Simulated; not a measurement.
# Collinear magnetic orders of NdMnAsO, part 3 of 3

A self-consistent run ends on one state, which hangs on the start. Several orders of NdMnAsO are therefore started and their energies compared.

Plane-wave spin-polarised DFT; first run at PBE with U = 6 eV on Nd f; each input names its own settings.

So far, largest site moment (μB): step 2 (order 1, typed as ferro ++++) 3.75; step 3 (start 2: antiferro q=(0,1/2,1/2) +−+−+−+−) 3.77.

In doubt: a part-filled 4f shell, where there is one, can sit in one of many states (step 6), so energies may not be the lowest and differences between runs may mislead; couplings from runs with rigid moments are approximate, which bears on exchange couplings and what follows from them; derivatives with an open 4f shell can jump between states (in some of the runs), which bears on exchange couplings and what follows from them.

**6. Start 5: ferro ++++**

Level of this step: PBE with U = 6 eV on Nd f; plane-wave spin-polarised DFT, collinear, default PAW files, self-consistent single point.

A self-consistent run from these starting moments shows which magnetic state they lead to.

The same order again, its shells started from the orbital state of the lowest run.

The input, input.yaml:

```yaml
crystal:
  lattice:
    - [4.158591, 0.0, 0.0]
    - [0.0, 4.158591, 0.0]
    - [0.0, 0.0, 9.159146]
  atoms:
    - { symbol: Nd, position: [0.0, 0.5, 0.876176], spin: 3.0 }
    - { symbol: Nd, position: [0.5, 0.0, 0.123824], spin: 3.0 }
    - { symbol: Mn, position: [0.5, 0.5, 0.5], spin: 3.5 }
    - { symbol: Mn, position: [0.0, 0.0, 0.5], spin: 3.5 }
    - { symbol: As, position: [0.0, 0.5, 0.318588] }
    - { symbol: As, position: [0.5, 0.0, 0.681412] }
    - { symbol: O, position: [0.5, 0.5, 0.0] }
    - { symbol: O, position: [0.0, 0.0, 0.0] }
magnetization:
  spin_polarized: true
kpoints:
  mp_grid: { grid: [8, 8, 4] }
hamiltonian:
  xc: pbe
  hubbard:
    occupation_matrices:
      a0_more:
        matrix:
          - [0.2887, 0.0005, 0.0022, -0.0006, 0.4394, -0.0012, -0.0013]
          - [0.0005, 0.559, 0.4234, -0.003, -0.0032, -0.2123, -0.1209]
          - [0.0022, 0.4234, 0.5628, -0.0013, 0.0017, 0.1193, 0.2122]
          - [-0.0006, -0.003, -0.0013, 0.0245, -0.0022, 0.0019, 0.0011]
          - [0.4394, -0.0032, 0.0017, -0.0022, 0.7186, 0.0006, -0.0013]
          - [-0.0012, -0.2123, 0.1193, 0.0019, 0.0006, 0.443, 0.4195]
          - [-0.0013, -0.1209, 0.2122, 0.0011, -0.0013, 0.4195, 0.4452]
      a0_less:
        matrix:
          - [0.0096, 0.0, 0.0003, -0.0005, -0.0006, 0.0, -0.0004]
          - [0.0, 0.007, -0.0003, 0.0001, 0.0001, -0.0019, 0.0002]
          - [0.0003, -0.0003, 0.007, -0.0002, 0.0, -0.0001, 0.0018]
          - [-0.0005, 0.0001, -0.0002, 0.0195, 0.0, 0.0, 0.0003]
          - [-0.0006, 0.0001, 0.0, 0.0, 0.0099, 0.0, 0.0]
          - [0.0, -0.0019, -0.0001, 0.0, 0.0, 0.0118, -0.0006]
          - [-0.0004, 0.0002, 0.0018, 0.0003, 0.0, -0.0006, 0.0119]
      a1_more:
        matrix:
          - [0.2887, 0.0005, 0.0022, -0.0006, 0.4394, -0.0012, -0.0013]
          - [0.0005, 0.559, 0.4234, -0.003, -0.0032, -0.2123, -0.1209]
          - [0.0022, 0.4234, 0.5628, -0.0013, 0.0017, 0.1193, 0.2122]
          - [-0.0006, -0.003, -0.0013, 0.0245, -0.0022, 0.0019, 0.0011]
          - [0.4394, -0.0032, 0.0017, -0.0022, 0.7186, 0.0006, -0.0013]
          - [-0.0012, -0.2123, 0.1193, 0.0019, 0.0006, 0.443, 0.4195]
          - [-0.0013, -0.1209, 0.2122, 0.0011, -0.0013, 0.4195, 0.4452]
      a1_less:
        matrix:
          - [0.0096, 0.0, 0.0003, -0.0005, -0.0006, 0.0, -0.0004]
          - [0.0, 0.007, -0.0003, 0.0001, 0.0001, -0.0019, 0.0002]
          - [0.0003, -0.0003, 0.007, -0.0002, 0.0, -0.0001, 0.0018]
          - [-0.0005, 0.0001, -0.0002, 0.0195, 0.0, 0.0, 0.0003]
          - [-0.0006, 0.0001, 0.0, 0.0, 0.0099, 0.0, 0.0]
          - [0.0, -0.0019, -0.0001, 0.0, 0.0, 0.0118, -0.0006]
          - [-0.0004, 0.0002, 0.0018, 0.0003, 0.0, -0.0006, 0.0119]
    sites:
      - { site: 0, l: f, u_eff: 6.0, starting_ns: [{ spin: up, occupation_matrix: a0_more }, { spin: down, occupation_matrix: a0_less }] }
      - { site: 1, l: f, u_eff: 6.0, starting_ns: [{ spin: up, occupation_matrix: a1_more }, { spin: down, occupation_matrix: a1_less }] }
scf:
  occupations: { method: fermi_dirac, width: 0.1 }
  lower_state_search: "off"
checkpoint:
  write: ground.run
  compress: false
  write_wavefunctions: false
  write_every: 100000
```

On the command line:

```bash
dft run input.yaml --threads 4 --pin off --max-ram 8192MiB --backend cpu --events-out ev --progress --plain --runs-dir out
```

Numbers of over 12 decimals in the logs are rounded to 6 here.

Log:

```text
[...]
Crystal: 8 atoms, lattice volume = 158.397 Å³
Basis set: ecut = 420 eV, 3055 PW (Γ)
Bands: 68, of which v1, the nominal top of the filled ones, is band 50 counted from 1 (49 counted from 0)
Symmetry: 2 space group operations
k-points: 132 of 256
[...]
Starting moments: Σ|m| = 13 μB on 4 of 8 sites
[...]
Free energy (F): -33313.199819 eV
[...]
Internal energy: -33313.047278 eV  (E = F + TS)
E sigma→0 (E₀):  -33313.123549 eV
Entropy (-TS):   -0.152541 eV (-19.068 meV/atom)
Fermi energy:    11.356338 eV
[...]
--- Specified on-site occupations, and those of the state reported ---
  electrons in the specified blocks: 6.2370 specified, 6.2420 found
[...]
Occupation matrices written to <dir>
[key lines of the parts left out:]
SCF converged after 29 iterations
Magnetization: 14.1021 μB (57.0510 up, 42.9490 down)
```

Run time: 2.8 min. Hardware: 4 threads of Arm Neoverse V1, shared host; peak memory 2.4 GiB; 11 min of CPU time.

The run ends ferromagnetic, with moments up to 3.75 μB.

It ends on the same state as the earlier run of this order.

**7. Energies of the orders**

Lowest of the starts tried; no proof of the ground state. Ranking, by row:

```
                     typed order        final state  order kept  energy over the lowest (meV an atom)  energy (meV a magnetic atom)  largest moment (μB)  net moment (μB a cell)  atoms
antiferro q=(0,1/2,1/2) +-+-+-+-  antiferromagnetic         yes                                     0                             0                3.773                       0     16
                      ferro ++++      ferromagnetic         yes                                 59.19                         118.4                3.748                    14.1      8
```

**8. Summary of results**

| Quantity | Value |
| --- | --- |
| lowest of the finished runs | antiferromagnetic (typed antiferro q=(0,1/2,1/2) +−+−+−+−) |
| largest site moment in that state | 3.77 μB |
| net moment a cell in that state | 0 μB |
| next state | ferromagnetic, 118 meV a magnetic atom higher |

In words: Of the runs that finished, the antiferromagnetic state from the start «antiferro q=(0,1/2,1/2) +−+−+−+−» lies lowest, with moments up to 3.77 μB, 118 meV a magnetic atom below the next, a ferromagnetic state. The moments on Nd and Mn change by no more than 1 % between the orders, so they keep their size. A coupling run on the lowest state with moments reads a negative rotation (-1502 meV a cell at q = (0.00, 0.00, -0.50) of its cell, a point of a coarse mesh), so another order, collinear or not, may lie lower; for orders in the ranking the self-consistent energies outweigh this reading. Not in the ranking, since the run did not finish: «antiferro q=(1/2,1/2,0) +−+−+−+−» and «antiferro q=(0,0,1/2) +−+−+−+−». When it was cut, «antiferro q=(1/2,1/2,0) +−+−+−+−» had a Harris–Foulkes energy 12 meV an atom below the lowest ranked state, so the ranking may miss the ground state.

What this leaves open: The k meshes of the cells are not all equivalent, which blurs small differences. Only free energies at a smearing of 0.1 eV are compared; with states at the Fermi level the differences shift at zero width. Only 2 distinct collinear end states were compared; further patterns, canted and longer-period orders are not in the ranking. Computed site moments are spin alone, inside a sphere; measured ones hold the orbital part as well. The cell is a computed entry of a database, at its computed volume; whether it is the phase that this substance takes at low temperature was not checked, so the results belong to this structure alone. The program's own search for lower states was off in the run that this rests on. This state has no gap, for one spin at least. Whether the real crystal is a metal was not checked: correlation or a distortion that this level or cell lacks can open a gap in such compounds, and a U can create order in a metal. Open f shells have many stationary orbital fillings and no spin–orbit coupling acts here, so the state need not be the lowest and spin-only moments miss the orbital part.

Comparison with the measured values:

| quantity | measured | PBE with U = 6 eV on Nd f |
| --- | --- | --- |
| moment (Mn) (μB) | 3.6 | 3.77 (+4.8 %) |
| moment (Nd) (μB) | 1.94 | 2.88 (+48.6 %) |

Measured values from arxiv:1501.02996 (2015) and arxiv:1010.6145 (2010).

**Verdict.** The moment is off by +4.8 %. The moment is off by +48.6 %. No cell relaxation is part of this session.

[Logs and program files are shortened in this print: banners, set-up blocks, solver, clock and traceback lines can be left out without a mark of their own.]

[Logs are printed without paths, hosts, clocks, repeated set-up lines and the standing remarks that a program may print on its own settings, such as how far it seeks lower states.]

[Hosts, paths, dates, database ids (printed as entryN), source tags and the programs' standing remarks are cut or masked in the printed files.]

[Where a cell is said to come from a database of computed structures, the database is the Materials Project.]
